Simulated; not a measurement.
# The gap of GaAs (F-43m): a ladder of methods and an error budget, part 3 of 4

Aim: a best estimate of the quasiparticle gap of GaAs (F-43m), with each correction and its cost laid out.

Density functionals, hybrids, G0W0, plane waves, PAW. Known limits of the many-body steps: not at the basis limit; mesh may overstate the screening; screening runs away on this mesh; no spin-orbit coupling; coarse k mesh.

So far. Step 11 (G0W0, 6×6×6 mesh, 134 empty bands, screening to 120 eV): Against the run with 6×6×6 mesh, 47 empty bands, screening to 60 eV, the gap moves by −0.06 eV.

In doubt: masses and optical values from hybrid runs of this build are listed as unsure (step 14), which bears on the screening that GW takes from such a start.

## Step 12: G0W0, 6×6×6 mesh, 290 empty bands, screening to 200 eV

Level of this step: G0W0 on PBE, plane waves, PAW.

File input.yaml:

```yaml
crystal:
  lattice:
    - [0.0, 2.82685, 2.82685]
    - [2.82685, 0.0, 2.82685]
    - [2.82685, 2.82685, 0.0]
  atoms:
    - { symbol: Ga, position: [0.0, 0.0, 0.0] }
    - { symbol: As, position: [0.25, 0.25, 0.25] }
kpoints:
  mp_grid: { grid: [6, 6, 6] }
hamiltonian:
  xc: pbe
  pseudopotentials: { kind: paw, paw: { folder: "./paw" } }
scf:
  occupations: { method: fixed }
gw:
  n_empty_bands: 290
  ecut_chi: 200.0
  qp_bands: [v2, c2]
  qp_kpoints: band_edges
  screening: { model: contour_deformation }
```

Launch:

```sh
> dft run input.yaml --threads 3 --pin off --max-ram 92160MiB --backend cuda --events-out ev --progress --plain --runs-dir out --devices 1 --max-vram 13GiB
```

Numbers of over 12 decimals in the logs are rounded to 6 here.

The program printed:

```text
GPUs: using 1 of 1 available (devices: 1).
[...]
GPU FFT provider: cuFFT
GPU libraries: cuBLAS 13.8.2, cuFFT 12.4.0, cuSOLVER 12.3.4
Crystal: 2 atoms, lattice volume = 45.179 Å³
Basis set: ecut = 420 eV, 893 PW (Γ)
Bands: 18, of which v1, the nominal top of the filled ones, is band 14 counted from 1 (13 counted from 0)
Symmetry: 24 space group operations
[...]
k-points: 16 of 216 (time reversal used)
[...]
GPU buffer pool allocated for 19683 grid points (all kernels)
[...]
SCF iter   1: F=—  HF=-8639.912317 eV  |F-HF|=—  |Δ(HF+E_count)|=         —  Δρ=4.43e-2  dr2=4.96e-1  ethr=3.10e-3  ⟨swp⟩=4.5  Hψ=1239  notcnv=0  defer=24
[...]
SCF iter   7: F=-8639.826293 eV  HF=-8639.826293 eV  |F-HF|=1.51e-8  |Δ(HF+E_count)|=   6.87e-8  Δρ=1.05e-5  dr2=3.92e-8  ethr=3.57e-10  ⟨swp⟩=4.2  Hψ=1320  notcnv=0
SCF 1 converged in 7 iterations: F = -8639.826293 eV  dr2 = 3.92e-8
[...]
G₀W₀ screening: q 1/16
[... further progress lines ...]
[...]
SCF converged after 7 iterations
Free energy (F): -8639.826293 eV
[...]
Internal energy: -8639.826293 eV  (E = F + TS)
E sigma→0 (E₀):  -8639.826293 eV
Fermi energy:    7.933069 eV
[...]
--- Band table (eV; the first three rows and the last of 16) ---
  k-point 0: bands = [... 10 lower, -4.7939, 7.9331, 7.9331, 7.9331, 8.4491, 11.6676, 11.6676, 11.6676]
  k-point 1: bands = [... 10 lower, -4.4733, 5.2230, 7.5527, 7.5527, 9.5664, 12.2146, 12.2146, 12.6171]
  k-point 2: bands = [... 10 lower, -3.6463, 2.5585, 7.0068, 7.0068, 9.1504, 12.6339, 12.6339, 15.1832]
  k-point 15: bands = [... 10 lower, -2.2491, 1.2558, 4.5909, 4.7343, 11.2099, 11.3881, 15.0493, 15.3507]
[...]
0    13      7.9331   -16.8657     0.9618   -15.3218  0.7490     7.3240     7.3509  root
     0    14      7.9331   -16.8657     0.9618   -15.3218  0.7490     7.3240     7.3509  root
     0    15      8.4491   -12.0394    -3.9073   -16.0455  0.7606     8.5483     8.5479  root
     0    16     11.6676    -7.8370    -4.3839   -12.1900  0.7452    11.6368    11.6367  root
     1    13      7.5527   -16.5279     1.0598   -14.8767  0.7469     6.9331     6.9614  root
     1    14      7.5527   -16.5279     1.0598   -14.8767  0.7469     6.9331     6.9614  root
     1    15      9.5664   -10.4272    -3.9480   -14.3934  0.7566     9.5846     9.5846  root
     1    16     12.2146    -7.9984    -4.5500   -12.5239  0.7391    12.1902    12.1901  root
     2    13      7.0068   -16.3217     1.2825   -14.4264  0.7426     6.3624     6.3940  root
     2    14      7.0068   -16.3217     1.2825   -14.4264  0.7426     6.3624     6.3940  root
     2    15      9.1504    -9.7922    -3.8892   -13.6743  0.7604     9.1432     9.1432  root
     2    16     12.6339    -7.5851    -4.6543   -12.2005  0.7354    12.5950    12.5949  root
     3    13      6.7917   -16.2821     1.3773   -14.2830  0.7407     6.1368     6.1699  root
     3    14      6.7917   -16.2821     1.3773   -14.2830  0.7407     6.1368     6.1699  root
     3    15      8.9341    -9.8476    -3.8285   -13.6583  0.7613     8.9164     8.9163  root
     3    16     12.5740    -7.3305    -4.5949   -11.8709  0.7373    12.5196    12.5194  root
     4    13      6.9212   -16.0576     1.2596   -14.1913  0.7419     6.2837     6.3145  root
     4    14      6.9212   -16.0576     1.2596   -14.1913  0.7419     6.2837     6.3145  root
     4    15     10.4480    -8.9879    -4.0934   -13.0592  0.7518    10.4259    10.4259  root
     4    16     11.0504    -9.5538    -4.2162   -13.7194  0.7505    11.0000    10.9998  root
     6    13      5.2998   -15.6103     1.7835   -13.2170  0.7223     4.6567     4.6899  root
     6    14      6.2945   -15.9878     1.5537   -13.8014  0.7356     5.6264     5.6618  root
     6    15     10.2603    -9.1968    -4.0561   -13.2070  0.7548    10.2145    10.2144  root
     6    16     12.3998    -7.6551    -4.6327   -12.2247  0.7371    12.3370    12.3367  root
     9    13      5.7084   -15.7545     1.7996   -13.3123  0.7275     5.0279     5.0658  root
     9    14      5.7084   -15.7545     1.7996   -13.3123  0.7275     5.0279     5.0658  root
     9    15      9.5099    -7.6302    -3.7854   -11.2685  0.7639     9.3638     9.3629  root
     9    16     10.5787    -7.7081    -4.1583   -11.7607  0.7562    10.4736    10.4731  root
    12    13      5.2564   -15.6704     2.0006   -13.0194  0.7208     4.5658     4.6061  root
    12    14      5.2564   -15.6704     2.0006   -13.0194  0.7208     4.5658     4.6061  root
    12    15      9.3994    -6.8910    -3.7831   -10.4650  0.7675     9.1921     9.1904  root
    12    16      9.5941    -8.1810    -3.8387   -11.9072  0.7615     9.4821     9.4815  root
```

Wall time 12 s (1 × NVIDIA H100 80GB HBM3 (shared by 6 runs) with 3 threads of AMD EPYC 7R13 (Zen 3), shared host); peak memory 1.4 GiB; 15 s of CPU time.

This step gave:

```yaml
bands_summed: 304
rpa_eps_infinity_on_this_mesh_eigenvalues: 50.14, 50.14, 50.14
plane_waves_in_the_screening_matrix: 283
q_points_in_the_mesh: 216
g0w0_gap_on_the_mesh: 1.197 eV
k_of_the_valence_top: 0, 0, 0
k_of_the_conduction_bottom: 0, 0, 0
starting_gap_on_the_mesh: 0.5160 eV
z_at_the_valence_top: 0.7490
z_at_the_conduction_bottom: 0.7606
least_direct_g0w0_gap_on_the_computed_points: 1.197 eV
```

Against the run with 6×6×6 mesh, 134 empty bands, screening to 120 eV, the gap moves by −0.09 eV.

Limits: finite bands, cutoff and mesh; mesh may overstate the screening; no spin-orbit coupling; coarse k mesh. v1 is the top filled band, c1 the lowest empty one. Levels before and after the correction, in eV, zero at the valence-band top of each column:

|  | conduction bottom | valence top |
| --- | --- | --- |
| Kohn-Sham | 0.52 | 0.00 |
| G0W0 | 1.20 | 0.00 |

|  | level | occupation | energy (eV) |
| --- | --- | --- | --- |
| Kohn-Sham | Γ v2-v1 | 2 | 0.000 |
| Kohn-Sham | Γ c1 | 0 | 0.516 |
| Kohn-Sham | Γ c2 | 0 | 3.735 |
| G0W0 | Γ v2-v1 | 2 | 0.000 |
| G0W0 | Γ c1 | 0 | 1.197 |
| G0W0 | Γ c2 | 0 | 4.286 |

The parts of the quasiparticle energy at the two band edges (eV; QP = start + Σx + Σc − Vxc):

```csv
run,edge,start,Σx,Σc,Vxc,Z,QP
61 bands,valence top,7.93,-16.87,1.41,-15.32,0.75,7.79
61 bands,conduction bottom,8.45,-12.04,-3.31,-16.05,0.76,9.14
148 bands,valence top,7.93,-16.87,1.09,-15.32,0.75,7.48
148 bands,conduction bottom,8.45,-12.04,-3.69,-16.05,0.76,8.76
304 bands,valence top,7.93,-16.87,0.96,-15.32,0.75,7.35
304 bands,conduction bottom,8.45,-12.04,-3.91,-16.05,0.76,8.55
```

## Step 13: G0W0@PBE, 4×4×4 mesh, 134 empty bands, screening to 120 eV

A second mesh at equal bands and cutoff isolates the sampling error. Bands and cutoff differ from the step before, so it is read against an earlier run that matches them.

Edit input.yaml of step 12 so:

```diff
@@ -9,3 +9,3 @@
 kpoints:
-  mp_grid: { grid: [6, 6, 6] }
+  mp_grid: { grid: [4, 4, 4] }
 hamiltonian:
@@ -16,4 +16,4 @@
 gw:
-  n_empty_bands: 290
-  ecut_chi: 200.0
+  n_empty_bands: 134
+  ecut_chi: 120
   qp_bands: [v2, c2]
```

The program printed:

```text
GPUs: using 1 of 1 available (devices: 1).
[...]
GPU FFT provider: cuFFT
GPU libraries: cuBLAS 13.8.2, cuFFT 12.4.0, cuSOLVER 12.3.4
Crystal: 2 atoms, lattice volume = 45.179 Å³
Basis set: ecut = 420 eV, 893 PW (Γ)
Bands: 18, of which v1, the nominal top of the filled ones, is band 14 counted from 1 (13 counted from 0)
Symmetry: 24 space group operations
[...]
k-points: 8 of 64 (time reversal used)
[...]
1    16     12.5477    -7.8020    -4.6336   -12.4777  0.7511    12.5899    12.5898  root
[...]
6    13      5.2848   -15.7949     2.2219   -13.0122  0.7282     4.7071     4.7240  root
     6    14      5.2848   -15.7949     2.2219   -13.0122  0.7282     4.7071     4.7240  root
     6    15      9.4175    -6.7456    -3.8787   -10.4445  0.7757     9.2386     9.2377  root
     6    16      9.6179    -8.0198    -3.9200   -11.8818  0.7696     9.5600     9.5599  root
[key lines of the parts left out:]
SCF converged after 7 iterations
Free energy (F): -8639.673071 eV
Fermi energy:    7.972274 eV
```

Elapsed: 14 s, on 1 × NVIDIA H100 80GB HBM3 (shared by 6 runs) with 3 threads; peak memory 1.1 GiB.

This step gave:

```yaml
bands_summed: 148
rpa_eps_infinity_on_this_mesh_eigenvalues: 140.4, 140.4, 140.4
plane_waves_in_the_screening_matrix: 137
g0w0_gap_on_the_mesh: 1.301 eV
k_of_the_valence_top: 0, 0, 0
k_of_the_conduction_bottom: 0, 0, 0
starting_gap_on_the_mesh: 0.5070 eV
least_direct_g0w0_gap_on_the_computed_points: 1.301 eV
```

Against the run with 6×6×6 mesh, 134 empty bands, screening to 120 eV, the gap moves by +0.016 eV.

## Step 14: G0W0@HSE06, 6×6×6 mesh, 134 empty bands, screening to 120 eV

The same correction from a different start measures what one shot leaves open.

This step: G0W0 on HSE06, plane waves, PAW.

Edit input.yaml of step 13 so:

```diff
@@ -9,5 +9,5 @@
 kpoints:
-  mp_grid: { grid: [4, 4, 4] }
+  mp_grid: { grid: [6, 6, 6] }
 hamiltonian:
-  xc: pbe
+  xc: hse06
   pseudopotentials: { kind: paw, paw: { folder: "./paw" } }
```

The program printed:

```text
GPUs: using 1 of 1 available (devices: 1).
[...]
GPU FFT provider: cuFFT
GPU libraries: cuBLAS 13.8.2, cuFFT 12.4.0, cuSOLVER 12.3.4
Crystal: 2 atoms, lattice volume = 45.179 Å³
Basis set: ecut = 420 eV, 893 PW (Γ)
Bands: 18, of which v1, the nominal top of the filled ones, is band 14 counted from 1 (13 counted from 0)
Symmetry: 24 space group operations
[...]
k-points: 16 of 216 (time reversal used)
[...]
1    15      9.9772    -9.9919    -3.7644   -13.7985  0.7971    10.0194    10.0194  root
     1    16     12.6400    -7.7292    -4.2306   -11.8641  0.7812    12.5445    12.5442  root
[...]
12    13      4.6087   -15.6553     1.8602   -13.5965  0.7651     4.4093     4.4100  root
    12    14      4.6087   -15.6553     1.8602   -13.5965  0.7651     4.4093     4.4100  root
    12    15      9.5793    -6.5770    -3.6107   -10.0163  0.8068     9.4083     9.4079  root
    12    16      9.8440    -7.7900    -3.6458   -11.3452  0.8019     9.7534     9.7533  root
[key lines of the parts left out:]
Free energy (F): -8641.596583 eV
Fermi energy:    7.519891 eV
```

The job ended after 38 s (1 × NVIDIA H100 80GB HBM3 (shared by 6 runs) with 3 threads; peak memory 1.4 GiB; 27 s of CPU time).

Numbers from this step:

* bands summed: 148
* RPA ε∞ on this mesh (eigenvalues): 12.42, 12.42, 12.42
* plane waves in the screening matrix: 137
* G0W0 gap on the mesh: 1.773 eV
* k of the valence top: 0, 0, 0
* k of the conduction bottom: 0, 0, 0
* starting gap on the mesh: 1.421 eV
* least direct G0W0 gap on the computed points: 1.773 eV

Against the run with 6×6×6 mesh, 134 empty bands, screening to 120 eV on PBE, the gap moves by +0.49 eV, while the start moved by +0.90 eV.

## Step 15: G0W0@PBE, 6×6×6 mesh, 134 empty bands, screening to 120 eV, plasmon pole

A plasmon pole stands in for the full frequency dependence of the screening; this run shows what that costs in accuracy.

This step: G0W0 on PBE, plane waves, PAW.

Edit input.yaml of step 14 so:

```diff
@@ -11,3 +11,3 @@
 hamiltonian:
-  xc: hse06
+  xc: pbe
   pseudopotentials: { kind: paw, paw: { folder: "./paw" } }
@@ -20,2 +20,2 @@
   qp_kpoints: band_edges
-  screening: { model: contour_deformation }
+  screening: { model: godby_needs }
```

The program printed:

```text
GPUs: using 1 of 1 available (devices: 1).
[...]
GPU FFT provider: cuFFT
GPU libraries: cuBLAS 13.8.2, cuFFT 12.4.0, cuSOLVER 12.3.4
Crystal: 2 atoms, lattice volume = 45.179 Å³
Basis set: ecut = 420 eV, 893 PW (Γ)
Bands: 18, of which v1, the nominal top of the filled ones, is band 14 counted from 1 (13 counted from 0)
Symmetry: 24 space group operations
[...]
k-points: 16 of 216 (time reversal used)
[...]
1    16     12.2146    -7.9984    -4.4537   -12.5239  0.7913    12.2865    12.2865  root
[...]
12    13      5.2564   -15.6704     1.9816   -13.0194  0.7785     4.5837     4.5870  root
    12    14      5.2564   -15.6704     1.9816   -13.0194  0.7785     4.5837     4.5870  root
    12    15      9.3994    -6.8910    -3.7674   -10.4650  0.8064     9.2063     9.2061  root
    12    16      9.5941    -8.1810    -3.7826   -11.9072  0.8011     9.5376     9.5376  root
[key lines of the parts left out:]
SCF converged after 7 iterations
Free energy (F): -8639.826293 eV
Fermi energy:    7.933069 eV
```

Wall time 24 s (1 × NVIDIA H100 80GB HBM3 (shared by 6 runs) with 3 threads); peak memory 1.3 GiB.

This step gave:

- bands summed: 148
- plasmon-pole fit frequency: 29.23 eV
- RPA ε∞ on this mesh (eigenvalues): 50.11, 50.11, 50.11
- plane waves in the screening matrix: 137
- G0W0 gap on the mesh: 1.385 eV
- k of the valence top: 0, 0, 0
- k of the conduction bottom: 0, 0, 0
- starting gap on the mesh: 0.5160 eV
- least direct G0W0 gap on the computed points: 1.385 eV

Against the run with 6×6×6 mesh, 134 empty bands, screening to 120 eV, the gap moves by +0.10 eV.

## Step 16: G0W0@PBE, 6×6×6 mesh, 134 empty bands, screening to 120 eV, hard PAW files

Other atomic data (hard PAW) test the pseudisation: the cutoff goes from 420 to 1020 eV and the valence electrons from 28 to 36, which opens shells that were frozen.

input.yaml, the sections that differ from step 15:

```yaml
hamiltonian:
  xc: pbe
  pseudopotentials: { kind: paw, source: dft }
gw:
  n_empty_bands: 134
  ecut_chi: 120
  qp_bands: [v2, c2]
  qp_kpoints: band_edges
  screening: { model: contour_deformation }
# crystal, kpoints, scf: as in step 15
```

The program printed:

```text
GPUs: using 1 of 1 available (devices: 1).
[...]
GPU FFT provider: cuFFT
GPU libraries: cuBLAS 13.8.2, cuFFT 12.4.0, cuSOLVER 12.3.4
Crystal: 2 atoms, lattice volume = 45.179 Å³
Basis set: ecut = 1020 eV, 3383 PW (Γ)
Bands: 22, of which v1, the nominal top of the filled ones, is band 18 counted from 1 (17 counted from 0)
Symmetry: 24 space group operations
[...]
k-points: 16 of 216 (time reversal used)
[...]
1    20     13.1389    -7.9914    -4.4528   -12.5159  0.7392    13.2108    13.2105  root
[...]
12    17      6.1807   -15.6698     2.0949   -13.0201  0.7209     5.5993     5.6259  root
    12    18      6.1807   -15.6698     2.0949   -13.0201  0.7209     5.5993     5.6259  root
    12    19     10.3235    -6.8865    -3.7135   -10.4600  0.7677    10.1843    10.1834  root
    12    20     10.5178    -8.1789    -3.7538   -11.9065  0.7616    10.4916    10.4915  root
[key lines of the parts left out:]
SCF converged after 7 iterations
Free energy (F): -13270.849801 eV
Fermi energy:    8.857100 eV
```

Run time: 30 s. Hardware: 1 × NVIDIA H100 80GB HBM3 (shared by 6 runs) with 3 threads; peak memory 1.3 GiB; 17 s of CPU time.

This step gave:

- bands summed: 152
- RPA ε∞ on this mesh (eigenvalues): 49.71, 49.71, 49.71
- plane waves in the screening matrix: 137
- G0W0 gap on the mesh: 1.284 eV
- k of the valence top: 0, 0, 0
- k of the conduction bottom: 0, 0, 0
- starting gap on the mesh: 0.5181 eV
- least direct G0W0 gap on the computed points: 1.284 eV

Against the run with 6×6×6 mesh, 134 empty bands, screening to 120 eV, the gap moves by −0.001 eV.

[end of part 3 of 4]

[Paths, hosts, dates, memory and timing lines, banners, echoed tables and standing remarks are left out of the program output.]

[Logs are printed without paths, hosts, clocks, repeated set-up lines and the standing remarks that a program may print on its own settings, such as how far it seeks lower states.]

[Runs of the session that timed out or met a known fault of the program may be left out.]

[Cells called generated may have been cut or substituted from an entry of the Crystallography Open Database or the Materials Project.]

[Hosts, paths, dates, database ids (printed as entryN), source tags and the programs' standing remarks are cut or masked in the printed files.]
